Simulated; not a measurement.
# SnP (Fm-3m): from the cell to its phonons, part 2 of 2

How does SnP (Fm-3m) vibrate, and is this structure a minimum?

DFT PBEsol, scalar-relativistic, plane waves, PAW; PAW set soft_1.

So far. Step 3 (Relaxing to small forces for the phonons): The forces vanish by symmetry and the pressure is -0.002 GPa, within the tolerances set. The cell now holds 20.95 Å³/atom. The relaxed cell has a = 5.513 Å (conventional setting).

### Step 4. Linear response at the zone centre

The zone centre comes first: it holds the modes that light can see, as far as symmetry allows. No field response is asked, since the mesh shows no gap.

input.yaml reads:

```yaml
crystal:
  lattice:
    - [0.0, 2.7566101466, 2.7566101466]
    - [2.7566101466, 0.0, 2.7566101466]
    - [2.7566101466, 2.7566101466, 0.0]
  atoms:
    - { symbol: Sn, position: [0.5, 0.5, 0.5] }
    - { symbol: P, position: [0.0, 0.0, 0.0] }
kpoints:
  mp_grid: { grid: [16, 16, 16] }
hamiltonian:
  xc: pbesol
  pseudopotentials: { kind: paw, paw: { folder: soft_1 }, xc_functional: pbe }
scf:
  occupations: { method: methfessel_paxton, width: 0.2 }
output:
  eigenvalues: true
phonons:
  method: dfpt
```

Started as:

```
$ dft run input.yaml --threads 4 --pin off --max-ram 10240MiB --backend cpu --events-out ev --progress --plain --runs-dir out
```

Numbers of over 12 decimals in the logs are rounded to 6 here.

What it wrote:

```text
[...]
Crystal: 2 atoms, lattice volume = 41.894 Å³
Basis set: ecut = 420 eV, 869 PW (Γ), exchange–correlation on 54×54×54 points (8 copies of the dense FFT grid, shifted against one another)
Bands: 14, of which v1, the nominal top of the filled ones, is band 10 counted from 1 (9 counted from 0)
Symmetry: 48 space group operations
k-points: 349 of 4096 (irreducible under 8 space group operations, time reversal used)
[...]
SCF iter   1: F=—  HF=-6690.118778 eV  |F-HF|=—  |Δ(HF+E_count)|=         —  Δρ=2.39e-2  dr2=3.63e-1  ethr=3.10e-3  ⟨swp⟩=5.9  Hψ=30755  notcnv=0
[...]
SCF iter   9: F=-6690.019518 eV  HF=-6690.019518 eV  |F-HF|=0.00e0  |Δ(HF+E_count)|=  1.66e-10  S|Δr|=    0.00e0  Δρ=1.08e-7  dr2=5.31e-12  ethr=1.00e-12  ⟨swp⟩=7.0  Hψ=31485  notcnv=0
SCF 1 converged in 9 iterations: F = -6690.019518 eV  dr2 = 5.31e-12
[...]
DFPT response loops at Γ: preconditioner auto → Kerker (q_TF=auto, 2.391 Å⁻¹) (partly filled bands, converged f_vac=0.000); β = 1.00, the filter's whole step (`scf.mixing.beta` (0.50) is not read by the response loops under this deck's `scf.mixing.preconditioner`; to damp them name `kerker` or `kerker_dos`, under which they read `scf.mixing.beta`, and type it under 1.00, their step now; both keys bind the ground state too); Broyden in place of MSR1
SCF converged after 9 iterations
[...]
Free energy (F): -6690.019518 eV
[...]
Internal energy: -6690.019373 eV  (E = F + TS)
E sigma→0 (E₀):  -6690.019482 eV
Entropy (-TS):   -0.000145 eV (-0.073 meV/atom)
Fermi energy:    10.565008 eV
[...]
--- Band table (eV; the first three rows and the last of 349) ---
  k-point 0: bands = [... 6 lower, 8.9695, 9.2574, 9.2574, 9.2574, 16.2548, 16.2548, 16.2548, 16.6643]
  k-point 1: bands = [... 6 lower, 8.0873, 9.2611, 9.2611, 10.0389, 15.8072, 16.0277, 16.0277, 16.5381]
  k-point 2: bands = [... 6 lower, 7.0202, 9.2751, 9.2751, 10.7911, 15.1868, 15.2402, 15.2402, 16.7783]
  k-point 348: bands = [... 6 lower, 3.3847, 5.3347, 5.3347, 11.4276, 13.0458, 16.1900, 16.1900, 19.9712]
--- Phonons (Γ-DFPT): 2 representative perturbations + reference, on 349 of 4096 k-points (Σ response iterations 5) ---
  k mesh reduced under 8 symmetry operations, with k and −k counted as one. Each operation leaves every solved perturbation unchanged. A smaller set is not used because it would not reduce the number of displacements times k-points to solve
  ASR residual: 7.218e-5 → 0.000e0 eV/Å²; symmetrization residual: 2.807e-6 eV/Å²
  ASR residual per site (eV/Å²): 7.22e-5 6.04e-5
  Γ frequencies (cm⁻¹): 0.00 0.00 0.00 140.98 140.98 140.98
  non-analytic LO–TO correction: not included (Born effective charges unavailable; polar crystals: no LO–TO splitting at Γ)
```

Elapsed: 15 s, on 4 threads of Arm Neoverse V1, shared host; peak memory 0.82 GiB.

Reading the cycles: dr2 is the Hartree energy of the density residual (eV), the measure of convergence; HF is the Harris–Foulkes estimate of the energy, which meets the free energy F at convergence.

Numbers from this step:

| Quantity | Value |
| --- | --- |
| sum-rule residual before enforcement | 7.22e-5 eV/Å² |
| point group | m-3m |
| highest optical mode at the zone centre (no LO-TO term) | 141.0 cm⁻¹ |
| lowest optical zone-centre mode | 141.0 cm⁻¹ |

Patterns of degenerate modes are one choice out of their space. Modes at Γ, with each element's share of the kinetic energy:

```tsv
mode	frequency (cm⁻¹)	symmetry	Sn %	P %
1	0.0	acoustic	79	21
2	0.0	acoustic	79	21
3	0.0	acoustic	79	21
4	141.0	T1u	21	79
5	141.0	T1u	21	79
6	141.0	T1u	21	79
```

Displacements in mode 6 (141.0 cm⁻¹), the largest set to 1:
```
Sn1  0.00  0.00 -0.26
P2   0.00  0.00  1.00
```

Before it was imposed, the acoustic sum rule was missed by 7.2e-5 eV/Å². Small misses are needed for a sound result but don't prove that mesh and cutoff are converged. The lowest optical mode is real, 141 cm⁻¹.

### Step 5. The dispersion

Stability and thermal properties need the whole zone. Linear response on a 4×4×4 q mesh gives force constants as far as a supercell of that size would.

Edit input.yaml of step 4 so:

```diff
@@ -19 +19,8 @@
   method: dfpt
+  qmesh: [4, 4, 4]
+  temperatures: { t_max: 1000, t_step: 50 }
+  qpath:
+    path:
+      - [[0.0, 0.0, 0.0], [0.5, 0.0, 0.5], [0.625, 0.25, 0.625]]
+      - [[0.375, 0.375, 0.75], [0.0, 0.0, 0.0], [0.5, 0.5, 0.5], [0.5, 0.25, 0.75], [0.5, 0.0, 0.5]]
+    npoints: 10
```

What it wrote:

```text
[...]
Crystal: 2 atoms, lattice volume = 41.894 Å³
Basis set: ecut = 420 eV, 869 PW (Γ), exchange–correlation on 54×54×54 points (8 copies of the dense FFT grid, shifted against one another)
Bands: 14, of which v1, the nominal top of the filled ones, is band 10 counted from 1 (9 counted from 0)
Symmetry: 48 space group operations
k-points: 145 of 4096
[...]
SCF iter   1: F=—  HF=-6690.118779 eV  |F-HF|=—  |Δ(HF+E_count)|=         —  Δρ=2.39e-2  dr2=3.63e-1  ethr=3.10e-3  ⟨swp⟩=5.9  Hψ=12695  notcnv=0
[...]
SCF iter   9: F=-6690.019518 eV  HF=-6690.019518 eV  |F-HF|=6.37e-12  |Δ(HF+E_count)|=  1.26e-10  S|Δr|=    0.00e0  Δρ=1.15e-7  dr2=6.42e-12  ethr=1.00e-12  ⟨swp⟩=7.2  Hψ=13112  notcnv=0
SCF 1 converged in 9 iterations: F = -6690.019518 eV  dr2 = 6.42e-12
[...]
phonons: the bands overlap, so this run is a metal and interpolates without the dipole-dipole term. If the crystal is really an insulator or semiconductor, its LO-TO splitting is missing
NSCF: frozen V_eff on 145 k-points
[...]
DFPT response loops at q = (0, 0, 0) (fractional): preconditioner auto → Kerker (q_TF=auto, 2.391 Å⁻¹) (partly filled bands, converged f_vac=0.000); β = 1.00, the filter's whole step (`scf.mixing.beta` (0.50) is not read by the response loops under this deck's `scf.mixing.preconditioner`; to damp them name `kerker` or `kerker_dos`, under which they read `scf.mixing.beta`, and type it under 1.00, their step now; both keys bind the ground state too); Broyden in place of MSR1
[...]
SCF converged after 9 iterations
[...]
Free energy (F): -6690.019518 eV
[...]
Internal energy: -6690.019373 eV  (E = F + TS)
E sigma→0 (E₀):  -6690.019482 eV
Entropy (-TS):   -0.000145 eV (-0.073 meV/atom)
Fermi energy:    10.565008 eV
[...]
--- Band table (eV; the first three rows and the last of 145) ---
  k-point 0: bands = [... 6 lower, 8.9695, 9.2574, 9.2574, 9.2574, 16.2548, 16.2548, 16.2548, 16.6643]
  k-point 1: bands = [... 6 lower, 8.0873, 9.2611, 9.2611, 10.0389, 15.8072, 16.0277, 16.0277, 16.5381]
  k-point 2: bands = [... 6 lower, 7.0202, 9.2751, 9.2751, 10.7911, 15.1868, 15.2402, 15.2402, 16.7783]
  k-point 144: bands = [... 6 lower, 3.3847, 5.3347, 5.3347, 11.4276, 13.0458, 16.1900, 16.1900, 19.9712]
--- Phonons (Γ-DFPT): 2 representative perturbations + reference (Σ response iterations 5) ---
  ASR residual: 6.770e-5 → 0.000e0 eV/Å²; symmetrization residual: 4.300e-7 eV/Å²
  ASR residual per site (eV/Å²): 6.77e-5 6.23e-5
  Γ frequencies (cm⁻¹): 0.00 0.00 0.00 140.98 140.98 140.98
--- Phonons (arbitrary-q DFPT): 8 irreducible q on the 4×4×4 mesh ---
  q = [0.0000, 0.0000, 0.0000] (star 1, of the zone-centre solve; hermiticity 4.79e-7, symmetrization 2.37e-12): -0.00 -0.00 0.00 140.98 140.98 140.98
  q = [0.0000, 0.0000, 0.2500] (star 8, 2 solved perturbations on 2176 of 4096 k-point pairs; hermiticity 8.36e-7, symmetrization 2.81e-12): 76.89 76.89 113.01 174.35 181.87 181.87
[...]
q = [0.0000, 0.2500, 0.2500] (star 6, 4 solved perturbations in 3616 linear systems a pass and spin channel, the states on 1160 of 4096 k-point pairs; hermiticity 8.38e-7, symmetrization 4.03e-13): 53.45 53.45 122.41 161.90 161.90 245.35
[...]
sum rule: each row above includes the acoustic sum rule's correction from the zone centre's row sums; it moved no ω² by more than (0.74 cm⁻¹)²
  mesh force constants: q→R imaginary residual 3.66e-18; ASR residual 6.770e-5 → 0.000e0 eV/Å²; symmetrization residual 4.441e-15 eV/Å²
  interpolated dispersion: 62 rows × 6 modes
  density of states and harmonic sums: on the 20×20×20 q-mesh, interpolated from the force constants of a 4×4×4 supercell (no non-analytic term)
  largest difference from the sums on the solved wave vectors: F 1.25e-2 eV, S 1.65e-5 and C_V 4.01e-6 eV/K
  zero-point energy: 0.057442 eV/cell   skipped modes (ω ≤ 0): 3   left out of the sums: 6.25e-5 of the cell's modes: C_V's classical limit lies that fraction below 3 k_B per atom; for a crystal, a wire or a layer, F and S can be off by more, and a phonons.interpolated_qmesh denser along its periods is the remedy for the sampling
```

Run time: 8.9 min. Hardware: 4 threads; peak memory 5.2 GiB.

Numbers from this step:

```
sum-rule residual before enforcement                    : 6.77e-5 eV/Å²
lowest frequency on the path                            : 0 cm⁻¹
highest frequency on the path or at a solved wavevector : 254.5 cm⁻¹
mean frequency                                          : 154.5 cm⁻¹
Debye temperature (second moment)                       : 310 K
logarithmic mean frequency                              : 140 cm⁻¹
lowest mode on the q mesh (acoustic modes at Γ apart)   : 53.45 cm⁻¹
zero-point energy per atom                              : 28.72 meV
heat capacity at 300 K                                  : 23.67 J/(mol atoms K)
vibrational entropy at 300 K                            : 35.53 J/(mol atoms K)
```

Frequencies (cm⁻¹) solved at each irreducible wavevector; negative means imaginary. Frequencies by wavevector, by row:

```tsv
q in reciprocal lattice units	star	mode 1	mode 2	mode 3	mode 4	mode 5	mode 6
0 0 0	1	0	0	0	141	141	141
0 0 0.25	8	76.9	76.9	113	174.3	181.9	181.9
0 0 -0.5	4	111.3	111.3	164.2	223.2	223.2	238
0 0.25 0.25	6	53.5	53.5	122.4	161.9	161.9	245.3
0 0.25 -0.5	24	87.8	94.2	122.1	213.4	215.4	231.6
0 0.25 -0.25	12	73.3	107.2	142.1	206.3	231.8	237.5
0 -0.5 -0.5	3	61.5	61.5	87.7	189.4	189.4	252.8
0.25 -0.5 -0.25	6	80.2	80.2	117.1	215.1	222.9	222.9
```

Interpolated from a 4×4×4 q mesh. Phonon branches along the path, in cm⁻¹:

```tsv
point	branch 1	branch 2	branch 3	branch 4	branch 5	branch 6
Γ	0	0	0	141	141	141
halfway	53	53	122	162	162	245
X	62	62	88	189	189	253
halfway	70	77	85	197	198	242
U	80	88	109	216	217	226
jump to K	80	88	109	216	217	226
halfway	66	95	128	173	215	215
Γ	0	0	0	141	141	141
halfway	77	77	113	174	182	182
L	111	111	164	223	223	238
halfway	96	101	139	222	226	234
W	80	80	117	215	223	223
halfway	72	84	90	202	205	236
X	62	62	88	189	189	253
```

The phonon branches as a text plot (rows in cm⁻¹):

```
    249 |      ********                                        **
    239 |              **   ***                 *******       *
    228 |    **          *******               * *************
    217 |                ****   *              **  **********
    207 |   *           **   **               *             **
    196 |             **       * *           *                **
    186 |        ******                     *                   *
    175 |  *    *               * **        *
    164 |      *                    *      *    ****
    154 | *                      *  *     **   *    *
    143 |**  **             ****     ******   *      **
    133 |  **                   * ****       *         *
    122 |      ***         *                            ***
    111 |    **           * ***  *          *   *****      *
    101 |         **     * *   *              **    ****    **
     90 |   *       ***** *     * **       * *         **      **
     80 |              ******    *          *            ******
     69 |  *          **     **** **      **                  **
     58 |      ********          *  *                           *
     48 |    **                   ***    **
     37 | * *                            *
     27 |  *                        **  *
     16 | *                          *  *
      5 |*                            **
         Γ           X  U|K            Γ         L        W     X
```

Tetrahedra on a 20×20×20 mesh, mean over bins of 2 cm-1. Interpolated from a 4×4×4 q mesh. The phonon density of states by wavenumber; read off at these points:

```tsv
wavenumber (cm⁻¹)	phonon density of states (1/cm⁻¹/cell)
5.0	2.0e-5
10.0	8.0e-5
15.0	2.2e-4
20.0	5.5e-4
25.0	8.5e-4
30.0	0.00135
35.0	0.00191
40.0	0.00261
45.0	0.0037
50.0	0.00528
55.0	0.0088
60.0	0.0172
65.0	0.0257
70.0	0.0307
75.0	0.0402
80.0	0.0546
81.0	0.0549
85.0	0.0475
90.0	0.0439
95.0	0.0418
100.0	0.0426
105.0	0.0457
110.0	0.0259
115.0	0.0143
120.0	0.0191
125.0	0.0269
130.0	0.0232
135.0	0.0274
140.0	0.0264
145.0	0.0183
150.0	0.0141
155.0	0.0115
160.0	0.00949
165.0	0.00716
170.0	0.00809
175.0	0.00925
180.0	0.0107
185.0	0.0133
190.0	0.0213
195.0	0.0261
200.0	0.0294
205.0	0.0334
210.0	0.0406
215.0	0.0563
220.0	0.0903
221.0	0.0914
225.0	0.0667
230.0	0.0567
235.0	0.0667
240.0	0.0182
245.0	0.0102
250.0	0.00717
255.0	6.0e-5
```

Phonopy on the run's constants, 17x17x17 mesh, Gaussian sigma 2.0 cm-1. Interpolated from a 4×4×4 q mesh. Table of partial phonon density of states by wavenumber; read off at these points; values in 1/cm⁻¹/cell:

```tsv
wavenumber (cm⁻¹)	P	Sn
-10.0	0	0
0.0	2.0e-5	8.6e-5
10.0	0	5.6e-6
20.0	1.7e-4	6.6e-4
30.0	3.3e-4	0.00132
40.0	4.8e-4	0.00215
50.0	8.8e-4	0.00505
60.0	0.00171	0.0156
70.0	0.00248	0.0280
80.0	0.00331	0.0460
84.0	0.0034	0.0517
90.0	0.00209	0.0390
100.0	0.00123	0.0401
110.0	6.1e-4	0.0295
120.0	4.3e-4	0.0180
124.9	5.6e-4	0.0254
130.0	0.00114	0.0216
140.0	0.00535	0.0203
150.0	0.00640	0.0105
160.0	0.00587	0.00401
170.0	0.00945	0.00102
180.0	0.0103	0.00106
190.0	0.0215	0.00183
200.0	0.0270	0.00202
210.0	0.0359	0.00208
220.0	0.0775	0.00288
230.0	0.0569	0.00132
240.0	0.0251	3.6e-4
250.0	0.00678	1.8e-4
260.0	8.3e-6	0
270.0	0	0
```

Second derivatives of the energy by pair, one row for each kind of neighbour of each atom listed. Each entry sums the pair over the periodic images of the supercell that the q mesh stands for, and in a polar crystal it holds the long-range dipole part too. Force constants by pair, by row:

```tsv
atom	neighbour	distance (Å)	third of the trace (eV/Å²)	along the pair's line (eV/Å²)
Sn1	itself	0	5.095	–
Sn1	P	2.757	-0.3807	-1.097
Sn1	Sn	3.898	-0.1008	-0.6484
Sn1	P	4.775	0.0093	0.0026
Sn1	Sn	5.513	-0.3809	-0.9566
Sn1	P	6.164	0.0306	0.0645
Sn1	Sn	6.752	0.002	-0.0023
P2	itself	0	5.002	–
P2	Sn	2.757	-0.3807	-1.097
P2	P	3.898	-0.2067	-0.359
P2	Sn	4.775	0.0093	0.0026
P2	P	5.513	-0.1781	-0.4831
P2	Sn	6.164	0.0306	0.0645
P2	P	6.752	-0.0085	-0.0095
```

Harmonic thermodynamic functions per atom, from the density of states. Interpolated from a 4×4×4 q mesh. Thermodynamic functions, by row:

```tsv
T (K)	F_vib (meV/atom)	S (J/mol-atom/K)	C_V (J/mol-atom/K)
0	28.72	0	0
50	28.14	3.889	8.027
100	23.92	12.44	16.64
200	3.41	26.18	22.24
300	-28.84	35.53	23.67
400	-69.4	42.42	24.21
500	-116.3	47.86	24.47
600	-168.3	52.33	24.61
700	-224.5	56.13	24.7
800	-284.4	59.44	24.76
900	-347.6	62.35	24.8
1000	-413.6	64.97	24.82
```

Harmonic mean-square displacement, third of the trace. Interpolated from a 4×4×4 q mesh. Mean square displacements, by row:

```tsv
T (K)	Sn1 U_eq (Å²)	P2 U_eq (Å²)
0	0.00154	0.00284
100	0.00295	0.00366
300	0.00799	0.00799
600	0.01581	0.01534
```

Symmetry leaves 8 wavevectors to solve. The lowest mode among them, the acoustic zeros apart, lies at q = (0, 0.25, 0.25) and is real, 53.5 cm⁻¹.

### Step 6. Another isotope

An isotope changes the mass and not the force constants, so no new electronic calculation is needed; the shifts show which modes move this element.

The same force constants with the mass of Sn changed from 118.710 to 123.905 u (phonopy, no LO-TO term). Both lists are sorted by frequency; levels can cross, so a row need not hold one and the same mode. Modes under 3 cm⁻¹ are left out. Isotope shifts, by row:

```tsv
q	rank	natural mass (cm⁻¹)	changed mass (cm⁻¹)
0 0 0	4	141	140.4
0 0 0	5	141	140.4
0 0 0	6	141	140.4
0 0 0.25	1	76.89	75.4
0 0 0.25	2	76.89	75.4
0 0 0.25	3	113	110.9
0 0 0.25	4	174.3	173.9
0 0 0.25	5	181.9	181.5
0 0 0.25	6	181.9	181.5
0 0 -0.5	1	111.3	109
0 0 -0.5	2	111.3	109
0 0 -0.5	3	164.2	160.8
0 0 -0.5	4	223.2	223.2
0 0 -0.5	5	223.2	223.2
0 0 -0.5	6	238	238
0 0.25 0.25	1	53.45	52.42
0 0.25 0.25	2	53.45	52.42
0 0.25 0.25	3	122.4	119.8
0 0.25 0.25	4	161.9	161.6
0 0.25 0.25	5	161.9	161.6
0 0.25 0.25	6	245.3	245.3
```

A mode of this element alone would shift by -2.12 %. The highest zone-centre frequency without the field goes from 141.0 to 140.4 cm⁻¹ (-0.4 %). The product of the frequency ratios over all optical modes at Γ is 0.987; the product rule, (m/m′)^(3k/2) (M′/M)^(3/2) with k = 1 such atoms and M the mass of the cell, gives 0.987.

### Step 7. Results

```json
{"space group after relaxation (within 0.01 Å)": "Fm-3m", "volume per atom": "20.9 Å³", "electronic character": "no gap on this mesh", "highest optical mode at the zone centre (no LO-TO term)": "141 cm⁻¹", "lowest optical zone-centre mode": "141 cm⁻¹", "lowest mode on the q mesh (acoustic modes at Γ apart)": "53.5 cm⁻¹", "highest frequency on the path or at a solved wavevector": "254 cm⁻¹", "zero-point energy per atom": "28.7 meV", "heat capacity at 300 K": "23.7 J/(mol atoms K)", "vibrational entropy at 300 K": "35.5 J/(mol atoms K)", "Debye temperature (second moment)": "310 K", "imaginary modes on the 4×4×4 q mesh": "none"}
```

**Reading.** The structure is a minimum as far as tested: no mode is imaginary at the 8 irreducible wavevectors of the 4×4×4 mesh, and the softest away from the acoustic zeros lies at 53 cm⁻¹. The optical modes at Γ form one degenerate level at 141 cm⁻¹. The highest mode in this list at Γ, 141.0 cm⁻¹, is mostly motion of P (79 % of the kinetic energy). With no gap, or one that is small against the smearing, the frequencies hang on the k mesh and the smearing, most of all near Kohn anomalies. The phonon runs are without spin polarisation, although the cell has an odd electron count. Spin-orbit coupling is left out, which can matter for the heavy elements here. The PAW files were made for PBE and serve the other functionals too. These are harmonic frequencies at zero temperature: anharmonic shifts, linewidths and thermal expansion are left out.

[Logs are printed without paths, hosts, clocks, repeated set-up lines and the standing remarks that a program may print on its own settings, such as how far it seeks lower states.]

[Hosts, paths, dates, database ids (printed as entryN), source tags and the programs' standing remarks are cut or masked in the printed files.]
